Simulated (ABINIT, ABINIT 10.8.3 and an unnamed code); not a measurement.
## Excitons of NaHO (P4/nmm): kernels and approximations

Aim: follow the lowest exciton of NaHO (P4/nmm) as the mesh is refined.

Calculated with ABINIT 10.8.3 and the unnamed code; LDA and many-body steps on it, plane waves.

## Step 1: The structure

It takes space group P4/nmm (No. 129, tetragonal). Conventional cell: a = 4.410 Å, b = 4.410 Å, c = 3.215 Å, α = 90.00°, β = 90.00°, γ = 90.00°. Nearest to Na lie 4 O at 2.33 Å. Nearest to H lie 1 O at 0.97 Å. Nearest to O lie 2 H at 0.97 to 2.25 Å and 4 Na at 2.33 Å. Farther neighbours and most contacts between anions are not listed.

The cell and positions are those that the Materials Project relaxed with its own functionals (PBE, PBE+U or r2SCAN), kept fixed.

## Step 2: Empty states on the mesh, 2×2×4 mesh, 50 bands

This step: ABINIT 10.8.3; DFT, LDA, plane waves, norm-conserving pseudopotentials.

The sums over transitions need many empty states on a uniform mesh; this step solves for them.

The input, run.abi:

```
acell 3*1.0 Angstrom
rprim 
  4.410346716200 0.000000000000 0.000000000000
  0.000000000000 4.410346716200 0.000000000000
  0.000000000000 0.000000000000 3.215392708200
ntypat 3
znucl 11 1 8
natom 6
typat 1 1 2 2 3 3
xred 
  0.000000000000 0.000000000000 0.000000000000
  0.500000000000 0.500000000000 0.000000000000
  0.000000000000 0.500000000000 0.535675870000
  0.500000000000 0.000000000000 0.464324130000
  0.000000000000 0.500000000000 0.235235840000
  0.500000000000 0.000000000000 0.764764160000
pp_dirpath "pseudos"
pseudos "Na.upf, H.upf, O.upf"
ecut 38
ngkpt 2 2 4
nshiftk 1
shiftk 0 0 0
kptopt 1
chksymbreak 0
iscf -2
irdden 1
istwfk *1
nband 50
nbdbuf 4
tolwfr 1e-09
nstep 60
prtvol 0
indata_prefix "in"
outdata_prefix "out"
tmpdata_prefix "tmp"
```

The run is started by

```bash
> OMP_NUM_THREADS=1 mpirun -n 4 abinit run.abi > log
```

Numbers of over 12 decimals in the logs are rounded to 6 here.

Log:

```text
.Version 10.8.3 of ABINIT. v10.8.2 released Aug 2026.

 Symmetries : space group P4/n m m (#129); Bravais tP (primitive tetrag.)
[... echo of the input left out ...]
== DATASET  1 ==================================================================
-   mpi_nproc: 4, omp_nthreads: 1 (-1 if OMP is not activated)

--- !DatasetInfo
iteration_state: {dtset: 1, }
dimensions: {natom: 6, nkpt: 9, mband: 50, nsppol: 1, nspinor: 1, nspden: 1, mpw: 4789, }
cutoff_energies: {ecut:  38.0, pawecutdg:  -1.0, }
[...]
0.85376    0.88750    0.89262    0.93096    0.93096    0.95868    0.96629    0.96706
   0.96706    0.99305    1.10211    1.16696    1.16696    1.17562    1.22443    1.26807
   1.31114    1.31117
 prteigrs : prtvol=0 or 1, do not print more k-points.

== END DATASET(S) ==============================================================
================================================================================

 -outvars: echo values of variables after computation  --------
            nband          50
             nkpt           9
          spgroup         129
 [... the other variables as echoed above ...]

 Calculation completed.
```

Elapsed: 9.6 s, on 4 MPI ranks of Intel Xeon 6975P-C (Granite Rapids), shared host; peak memory 0.32 GiB.

Numbers from this step:

```yaml
gap: 3.194 eV
k_of_the_valence_top: 0.5, 0.5, 0
k_of_the_conduction_bottom: 0, 0, 0
least_direct_gap: 3.241 eV
k_points_computed: 9
lowest_point_of_the_top_converged_band_above_the_valence_top: 32.34 eV
```

On this mesh the gap is 3.194 eV.

The density comes from a self-consistent run that is not shown.

## Step 3: Screening, 2×2×4 mesh, 46 bands, screening to 98 eV

The RPA dielectric matrix is built and inverted for each q.

This step: RPA screening on LDA, plane waves, norm-conserving pseudopotentials.

Edit run.abi of step 2 so:

```diff
@@ -24,10 +24,11 @@
 chksymbreak 0
-iscf -2
-irdden 1
 istwfk *1
-nband 50
-nbdbuf 4
-tolwfr 1e-09
-nstep 60
-prtvol 0
+occopt 1
+irdwfk 1
+optdriver 3
+nband 46
+ecuteps 3.6
+inclvkb 2
+awtr 1
+symchi 1
 indata_prefix "in"
```

Log:

```text
.Version 10.8.3 of ABINIT. v10.8.2 released Aug 2026.

 Symmetries : space group P4/n m m (#129); Bravais tP (primitive tetrag.)
[... echo of the input left out ...]
== DATASET  1 ==================================================================
-   mpi_nproc: 4, omp_nthreads: 1 (-1 if OMP is not activated)

--- !DatasetInfo
iteration_state: {dtset: 1, }
dimensions: {natom: 6, nkpt: 9, mband: 46, nsppol: 1, nspinor: 1, nspden: 1, mpw: 4789, }
cutoff_energies: {ecut:  38.0, pawecutdg:  -1.0, }
[...]
--------------------------------------------------------------------------------
[... chi0 elements left out ...]
 For q-point:  0.000010 0.000020 0.000030
  dielectric constant =   2.3349
  dielectric constant without local fields =   2.5443

  Average fulfillment of the sum rule on Im[epsilon] for q-point    1 :     25.00  [%]
[... wings left out ...]
  q-point number  2        q = ( 0.500000, 0.000000, 0.000000) [r.l.u.]
--------------------------------------------------------------------------------
[... chi0 elements left out ...]
  Average fulfillment of the sum rule on Im[epsilon] for q-point    2 :     33.35  [%]

 [... 7 further q-points ...]
```

It took 9.6 s on 4 MPI ranks; peak memory 0.85 GiB.

Numbers from this step:

| Property | Result |
| --- | --- |
| ε∞ with local fields, on this mesh, along the program's q direction | 2.335 |
| the same without local fields | 2.544 |
| plasma frequency | 26.56 eV |
| plane waves in the screening matrix | 153 |

Local fields lower ε∞ by 8 %. On a Γ-centred mesh this coarse the value itself is usually too large, while a short band sum pulls it down.

## Step 4: Self-energy, 2×2×4 mesh, 46 bands, screening to 98 eV

The self-energy is evaluated for the states that the input lists, and the levels follow from it, in one-shot runs by the linearised quasiparticle equation.

This step: G0W0 on LDA, plane waves, norm-conserving pseudopotentials.

Edit run.abi of step 3 so:

```diff
@@ -27,8 +27,17 @@
 irdwfk 1
-optdriver 3
+optdriver 4
 nband 46
+gwcalctyp 0
+ecutsigx 38
+symsigma 1
+nkptgw 2
+kptgw 
+  0.5000000000 0.5000000000 0.0000000000
+  0.0000000000 0.0000000000 0.0000000000
+bdgw 
+  15 18
+  15 18
 ecuteps 3.6
-inclvkb 2
-awtr 1
-symchi 1
+irdscr 1
+ppmodel 1
 indata_prefix "in"
```

Log:

```text
.Version 10.8.3 of ABINIT. v10.8.2 released Aug 2026.

 Symmetries : space group P4/n m m (#129); Bravais tP (primitive tetrag.)
[... echo of the input left out ...]
== DATASET  1 ==================================================================
-   mpi_nproc: 4, omp_nthreads: 1 (-1 if OMP is not activated)

--- !DatasetInfo
iteration_state: {dtset: 1, }
dimensions: {natom: 6, nkpt: 9, mband: 46, nsppol: 1, nspinor: 1, nspden: 1, mpw: 4789, }
cutoff_energies: {ecut:  38.0, pawecutdg:  -1.0, }
[...]
Band     E0 <VxcDFT>   SigX SigC(E0)      Z dSigC/dE  Sig(E)    E-E0       E
[...]
17   2.587 -10.080  -5.449  -2.491   0.870  -0.149  -8.218   1.862   4.449
       18   6.670 -10.454  -4.999  -2.765   0.862  -0.159  -8.135   2.320   8.989

== END DATASET(S) ==============================================================
================================================================================

 -outvars: echo values of variables after computation  --------
           etotal      0.0000000000E+00
            nband          46
             nkpt           9
          spgroup         129
 [... the other variables as echoed above ...]

 Calculation completed.
```

Elapsed: 3.2 s, on 4 MPI ranks; peak memory 0.62 GiB; 12 s of CPU time.

This step gave:

| Item | Value |
| --- | --- |
| G0W0 gap on the points computed | 6.211 eV |
| starting gap on the mesh | 3.194 eV |
| k of the valence top | 0.5, 0.5, 0 |
| k of the conduction bottom | 0, 0, 0 |
| least direct G0W0 gap on the computed points | 6.285 eV |

The gap on the mesh goes from 3.19 eV to 6.21 eV, a correction of +3.02 eV.

The gap opens by 3.017 eV; the next steps shift the empty bands rigidly by 3.017 eV.

## Step 5: Excitons

Optical absorption needs the electron-hole interaction, solved here in a basis of vertical transitions on the mesh.

This step: Bethe-Salpeter equation on LDA with a scissors shift, plane waves, norm-conserving pseudopotentials.

Edit run.abi of step 4 so:

```diff
@@ -27,17 +27,17 @@
 irdwfk 1
-optdriver 4
-nband 46
-gwcalctyp 0
-ecutsigx 38
-symsigma 1
-nkptgw 2
-kptgw 
-  0.5000000000 0.5000000000 0.0000000000
-  0.0000000000 0.0000000000 0.0000000000
-bdgw 
-  15 18
-  15 18
+optdriver 99
+bs_calctype 1
+mbpt_sciss 3.017 eV
+bs_loband 11
+nband 18
+bs_exchange_term 1
+bs_coulomb_term 11
+bs_coupling 0
+bs_algorithm 1
+bs_freq_mesh 0 12 0.1 eV
+zcut 0.15 eV
 ecuteps 3.6
+ecutwfn 19
+inclvkb 2
 irdscr 1
-ppmodel 1
 indata_prefix "in"
```

Log:

```text
.Version 10.8.3 of ABINIT. v10.8.2 released Aug 2026.

 Symmetries : space group P4/n m m (#129); Bravais tP (primitive tetrag.)
[... echo of the input left out ...]
== DATASET  1 ==================================================================
-   mpi_nproc: 4, omp_nthreads: 1 (-1 if OMP is not activated)

--- !DatasetInfo
iteration_state: {dtset: 1, }
dimensions: {natom: 6, nkpt: 9, mband: 18, nsppol: 1, nspinor: 1, nspden: 1, mpw: 1696, }
cutoff_energies: {ecut:  19.0, pawecutdg:  -1.0, }
electrons: {nelect:   3.20000000E+01, charge:   0.00000000E+00, occopt:   1.00000000E+00, tsmear:   1.00000000E-02, }

 Exciton: Calculation of dielectric properties by solving the Bethe-Salpeter equation
 in frequency domain and reciprocal space on a transitions basis set.
 Based on a program developed by L. Reining, V. Olevano, F. Sottile,
 S. Albrecht, and G. Onida. Incorporated in ABINIT by M. Giantomassi.

.Using double precision arithmetic ; gwpc =  8

[... cell and pseudopotentials left out ...]
--------------------------------------------------------------------------------

 ==== K-mesh for the wavefunctions ====
 Number of points in the irreducible wedge :     9
[... list of points left out ...]
 Together with 16 symmetry operations and time-reversal symmetry
 yields    16 points in the full Brillouin Zone.

 ==== Q-mesh for the screening function ====
 Number of points in the irreducible wedge :     9
[... list of points left out ...]
 Together with 16 symmetry operations and time-reversal symmetry
 yields    16 points in the full Brillouin Zone.

 vcoul_init : cutoff-mode = AUXILIARY_FUNCTION
 q-points for optical limit:   1
     1)      0.000010    0.000020    0.000030
 setmesh: FFT mesh size selected  =    24x   24x   18
          total number of points  =        10368

 ==== Fundamental parameters for the solution of the Bethe-Salpeter equation: ====
 Algorithm: Direct diagonalization.
 Dimension of the v, W matrices,  npweps  = 153
 Cutoff for the wavefunctions,    npwwfn  = 1623
 Number of k-points in the IBZ,   nkibz   = 9
 Highest empty band included,     nband   = 18
 === Spin UP ===
 Number of resonant transitions          192
 Lowest occupied state                   11
 Highest occupied state                  16
 Lowest unoccupied state                 17
 Highest unoccupied state                18
 Minimum frequency [eV]           Emin    =   0.00
 Maximum frequency [eV]           Emax    =  12.00
 Frequency step [eV]              dE      =   0.10
 Lorentzian broadening [eV]       eta     =   0.15
 RPA L0 with KS energies and KS wavefunctions
 Scissors operator energy [eV] =          3.02
 Local fields effects (v term) included
 Excitonic effects (W term) included
 Full W_GG' included
 W is read from an external SCR file
 Resonant-only calculation (Hermitian case)

 Calculating epsilon_Macro(q-->0,w), along the following directions:
 q = (  1.326453  0.000000  0.000000) [r.l.u.]
 q = (  0.000000  1.326453  0.000000) [r.l.u.]
 q = (  0.000000  0.000000  0.967059) [r.l.u.]
 q = (  1.326453  0.000000  0.000000) [r.l.u.]
 q = (  0.000000  1.326453  0.000000) [r.l.u.]
 q = (  0.000000  0.000000  0.967059) [r.l.u.]
 Number of electrons calculated from density =   31.9246; Expected =   32.0000
 average of density, n =  0.075640
 r_s =    1.4669
 omega_plasma =   26.5296 [eV]

. Writing resonant excitonic Hamiltonian on file out_BSR; file size=   0.00 [Gb].
 Direct diagonalization of the resonant excitonic Hamiltonian, Matrix size= 192
. Using LAPACK sequential version.
 Excitonic eigenvalues in eV up to n=   32
   4.52803   4.52911   5.69264   5.69413   6.16921   6.17112   6.23809   6.23861
   7.01848   7.02324   7.08420   7.08629   7.22088   7.22961   7.34715   7.35276
   7.57211   7.69587   7.70451   7.77284   7.78742   7.79377   7.81753   7.82095
   7.84113   7.84960   8.21220   8.24627   8.25468   8.25613   8.26639   8.30919

 First excitonic eigenvalue=    4.53 [eV]
 Last  excitonic eigenvalue=   16.03 [eV]

 GW  direct gap       6.26  0.00 [eV]
 EXC direct gap       4.53  0.00 [eV]
 EXC binding energy   1.73  0.00 [eV]

 Excitonic eigenvalues up to the GW energy gap [eV]
  1 (  4.53  0.00)
  2 (  4.53  0.00)
  3 (  5.69  0.00)
  4 (  5.69  0.00)
  5 (  6.17  0.00)
  6 (  6.17  0.00)
  7 (  6.24  0.00)
  8 (  6.24  0.00)

 Macroscopic dielectric function:
 omega [eV] <KS_RPA_nlf>  <GW_RPA_nlf>  <BSE>
   0.0000   1.9281   0.0000   1.6081   0.0000   1.8538   0.0000
   0.1000   1.9285   0.0011   1.6082   0.0002   1.8540   0.0007
   0.2000   1.9296   0.0023   1.6084   0.0005   1.8548   0.0015
   0.3000   1.9315   0.0034   1.6088   0.0007   1.8560   0.0023
   0.4000   1.9342   0.0046   1.6094   0.0010   1.8578   0.0030
   0.5000   1.9377   0.0059   1.6101   0.0012   1.8600   0.0038
   0.6000   1.9420   0.0072   1.6110   0.0014   1.8628   0.0046
   0.7000   1.9472   0.0085   1.6120   0.0017   1.8661   0.0054
   0.8000   1.9533   0.0099   1.6132   0.0019   1.8700   0.0063
   0.9000   1.9603   0.0115   1.6146   0.0022   1.8745   0.0072

 Writing KS-RPA macroscopic dielectric function without local fields to file: out_RPA_NLF_MDF
 Writing GW-RPA macroscopic dielectric function without local fields to file: out_GW_NLF_MDF
 Writing EXC Macroscopic dielectric function to file: out_EXC_MDF

== END DATASET(S) ==============================================================
================================================================================

 -outvars: echo values of variables after computation  --------
           etotal      0.0000000000E+00
            nband          18
             nkpt           9
          spgroup         129
 [... the other variables as echoed above ...]

 Calculation completed.
```

It took 2.8 s on 4 MPI ranks; peak memory 0.09 GiB; 10 s of CPU time.

Numbers from this step:

```yaml
direct_gap_of_the_transition_levels: 6.258 eV
transitions_in_the_window: 192
first_strong_exciton_over_a_fiftieth_of_the_strongest_listed: 4.528 eV
lowest_state: 4.528 eV
binding_of_the_lowest_state_below_the_direct_gap: 1.730 eV
coulomb_term_of_one_mesh_cell: 1.751 eV
```

The binding is 0.99 times the screened Coulomb term of one mesh cell (1.75 eV), so it is not shown settled.

The lowest state lies at 4.528 eV, 1.730 eV under the direct gap.

Lines within 3 meV are set at the lowest of them, and the highest group, which the list may cut short, is left out. Lines of the exciton spectrum (strongest = 100):

| position (eV) | lines merged | oscillator strength, relative |
| --- | --- | --- |
| 4.528 | 2 | 100 |
| 5.693 | 2 | 0.0 |
| 6.169 | 2 | 38 |
| 6.238 | 2 | 0.2 |
| 7.019 | 1 | 0.0 |
| 7.023 | 1 | 0.0 |
| 7.084 | 2 | 1.7 |
| 7.221 | 1 | 7.6 |
| 7.230 | 1 | 7.0 |
| 7.347 | 1 | 0.0 |

The ε₂ has structure finer than the step of the table below, so its rows give means over 0.5 eV, whole bins alone (the curve runs from 0 to 11.9 eV). Peaks (eV: height): BSE 4.50: 5.16, 6.20: 2.05, 7.60: 1.98, 9.60: 2.38; no electron-hole interaction 6.30: 2.36, 7.80: 2.43, 9.30: 1.25, 10.30: 2.13, 10.90: 2.52; Kohn-Sham, no shift 3.20: 2.36, 4.70: 2.37, 6.30: 1.24, 7.30: 2.14, 7.80: 2.53, 8.90: 2.58, 10.60: 0.880.

Mean over the three Cartesian directions of q; broadening 0.15 eV; transition window only. Limits: finite bands, cutoff and mesh; coarse k mesh; exciton not shown settled in the k mesh. Table of ε₂ by photon energy; means over each step:

| photon energy (eV) | BSE | no electron-hole interaction | Kohn-Sham, no shift |
| --- | --- | --- | --- |
| 0.5 | 0.00382 | 0.00122 | 0.00594 |
| 1.0 | 0.00815 | 0.00246 | 0.0133 |
| 1.5 | 0.0136 | 0.00385 | 0.0247 |
| 2.0 | 0.0215 | 0.00549 | 0.0483 |
| 2.5 | 0.0344 | 0.00749 | 0.130 |
| 3.0 | 0.0604 | 0.0101 | 1.02 |
| 3.5 | 0.131 | 0.0138 | 0.974 |
| 4.0 | 0.530 | 0.0195 | 0.240 |
| 4.5 | 3.23 | 0.0296 | 1.05 |
| 5.0 | 0.718 | 0.0516 | 1.02 |
| 5.5 | 0.276 | 0.128 | 0.287 |
| 6.0 | 1.11 | 0.957 | 0.908 |
| 6.5 | 0.670 | 1.04 | 0.921 |
| 7.0 | 0.654 | 0.242 | 1.02 |
| 7.5 | 1.46 | 0.987 | 1.97 |
| 8.0 | 0.636 | 1.09 | 1.98 |
| 8.5 | 0.978 | 0.286 | 0.914 |
| 9.0 | 1.65 | 0.882 | 2.20 |
| 9.5 | 1.98 | 0.938 | 0.730 |
| 10.0 | 1.21 | 0.983 | 0.279 |
| 10.5 | 0.614 | 1.95 | 0.563 |
| 11.0 | 0.503 | 2.03 | 0.556 |
| 11.5 | 0.186 | 0.892 | 0.279 |

## Step 6: Triplet (no exchange term)

Edit run.abi of step 5 so:

```diff
@@ -30,5 +30,5 @@
 mbpt_sciss 3.017 eV
-bs_loband 11
+bs_loband 13
 nband 18
-bs_exchange_term 1
+bs_exchange_term 0
 bs_coulomb_term 11
@@ -36,3 +36,3 @@
 bs_algorithm 1
-bs_freq_mesh 0 12 0.1 eV
+bs_freq_mesh 0 10 0.1 eV
 zcut 0.15 eV
```

Log:

```text
.Version 10.8.3 of ABINIT. v10.8.2 released Aug 2026.

 Symmetries : space group P4/n m m (#129); Bravais tP (primitive tetrag.)
[... echo of the input left out ...]
== DATASET  1 ==================================================================
-   mpi_nproc: 4, omp_nthreads: 1 (-1 if OMP is not activated)

--- !DatasetInfo
iteration_state: {dtset: 1, }
dimensions: {natom: 6, nkpt: 9, mband: 18, nsppol: 1, nspinor: 1, nspden: 1, mpw: 1696, }
cutoff_energies: {ecut:  19.0, pawecutdg:  -1.0, }
electrons: {nelect:   3.20000000E+01, charge:   0.00000000E+00, occopt:   1.00000000E+00, tsmear:   1.00000000E-02, }

 Exciton: Calculation of dielectric properties by solving the Bethe-Salpeter equation
 in frequency domain and reciprocal space on a transitions basis set.
 Based on a program developed by L. Reining, V. Olevano, F. Sottile,
 S. Albrecht, and G. Onida. Incorporated in ABINIT by M. Giantomassi.

.Using double precision arithmetic ; gwpc =  8

[... cell and pseudopotentials left out ...]
--------------------------------------------------------------------------------

 ==== K-mesh for the wavefunctions ====
 Number of points in the irreducible wedge :     9
[... list of points left out ...]
 Together with 16 symmetry operations and time-reversal symmetry
 yields    16 points in the full Brillouin Zone.

 ==== Q-mesh for the screening function ====
 Number of points in the irreducible wedge :     9
[... list of points left out ...]
 Together with 16 symmetry operations and time-reversal symmetry
 yields    16 points in the full Brillouin Zone.

 vcoul_init : cutoff-mode = AUXILIARY_FUNCTION
 q-points for optical limit:   1
     1)      0.000010    0.000020    0.000030
 setmesh: FFT mesh size selected  =    24x   24x   18
[...]
average of density, n =  0.075640
 r_s =    1.4669
 omega_plasma =   26.5296 [eV]

. Writing resonant excitonic Hamiltonian on file out_BSR; file size=   0.00 [Gb].
 Direct diagonalization of the resonant excitonic Hamiltonian, Matrix size= 128
. Using LAPACK sequential version.
 Excitonic eigenvalues in eV up to n=   32
   4.44507   4.44639   5.46281   5.46656   6.11600   6.11851   6.22525   6.22592
   6.87309   6.87898   7.06041   7.06351   7.14021   7.14667   7.31382   7.31869
   7.66274   7.68136   7.74665   7.76679   7.77082   7.78008   7.80228   7.80426
   8.04803   8.06972   8.19765   8.21293   8.21935   8.23932   8.24756   8.27199

 First excitonic eigenvalue=    4.45 [eV]
 Last  excitonic eigenvalue=   11.56 [eV]

 GW  direct gap       6.26  0.00 [eV]
 EXC direct gap       4.45  0.00 [eV]
 EXC binding energy   1.81  0.00 [eV]

 Excitonic eigenvalues up to the GW energy gap [eV]
  1 (  4.45  0.00)
  2 (  4.45  0.00)
  3 (  5.46  0.00)
[...]
7 (  6.23  0.00)
  8 (  6.23  0.00)

 Macroscopic dielectric function:
 omega [eV] <KS_RPA_nlf>  <GW_RPA_nlf>  <BSE>
   0.0000   1.7205   0.0000   1.4519   0.0000   1.6687   0.0000
   0.1000   1.7209   0.0011   1.4519   0.0002   1.6689   0.0007
   0.2000   1.7219   0.0021   1.4521   0.0004   1.6697   0.0015
[...]
0.8000   1.7440   0.0093   1.4563   0.0017   1.6847   0.0062
   0.9000   1.7506   0.0107   1.4575   0.0019   1.6891   0.0071

 Writing KS-RPA macroscopic dielectric function without local fields to file: out_RPA_NLF_MDF
 Writing GW-RPA macroscopic dielectric function without local fields to file: out_GW_NLF_MDF
 Writing EXC Macroscopic dielectric function to file: out_EXC_MDF

== END DATASET(S) ==============================================================
================================================================================

 -outvars: echo values of variables after computation  --------
           etotal      0.0000000000E+00
            nband          18
             nkpt           9
          spgroup         129
 [... the other variables as echoed above ...]

 Calculation completed.
```

Elapsed: 2.4 s, on 4 MPI ranks; peak memory 0.09 GiB.

The lowest triplet lies at 4.445 eV; without spin-orbit coupling triplets are dark, so no spectrum is read.

(Part 1 of 3 ends here.)

[Paths, hosts, dates, memory and timing lines, banners, echoed tables and standing remarks are left out of the program output.]

[Logs are printed without paths, hosts, clocks, repeated set-up lines and the standing remarks that a program may print on its own settings, such as how far it seeks lower states.]

[Runs of the session that timed out or met a known fault of the program may be left out.]

[Hosts, paths, dates, database ids (printed as entryN), source tags and the programs' standing remarks are cut or masked in the printed files.]

[G0W0 gaps are taken among the corrected bands and points alone; a level outside them can change the order at an edge.]

[Where the unnamed code stands beside ABINIT at settings called matched, ABINIT's density can come from a denser mesh and the files from another edition; pairs whose starting gaps differed by over 0.03 eV were left out, so agreement reads better than it is.]
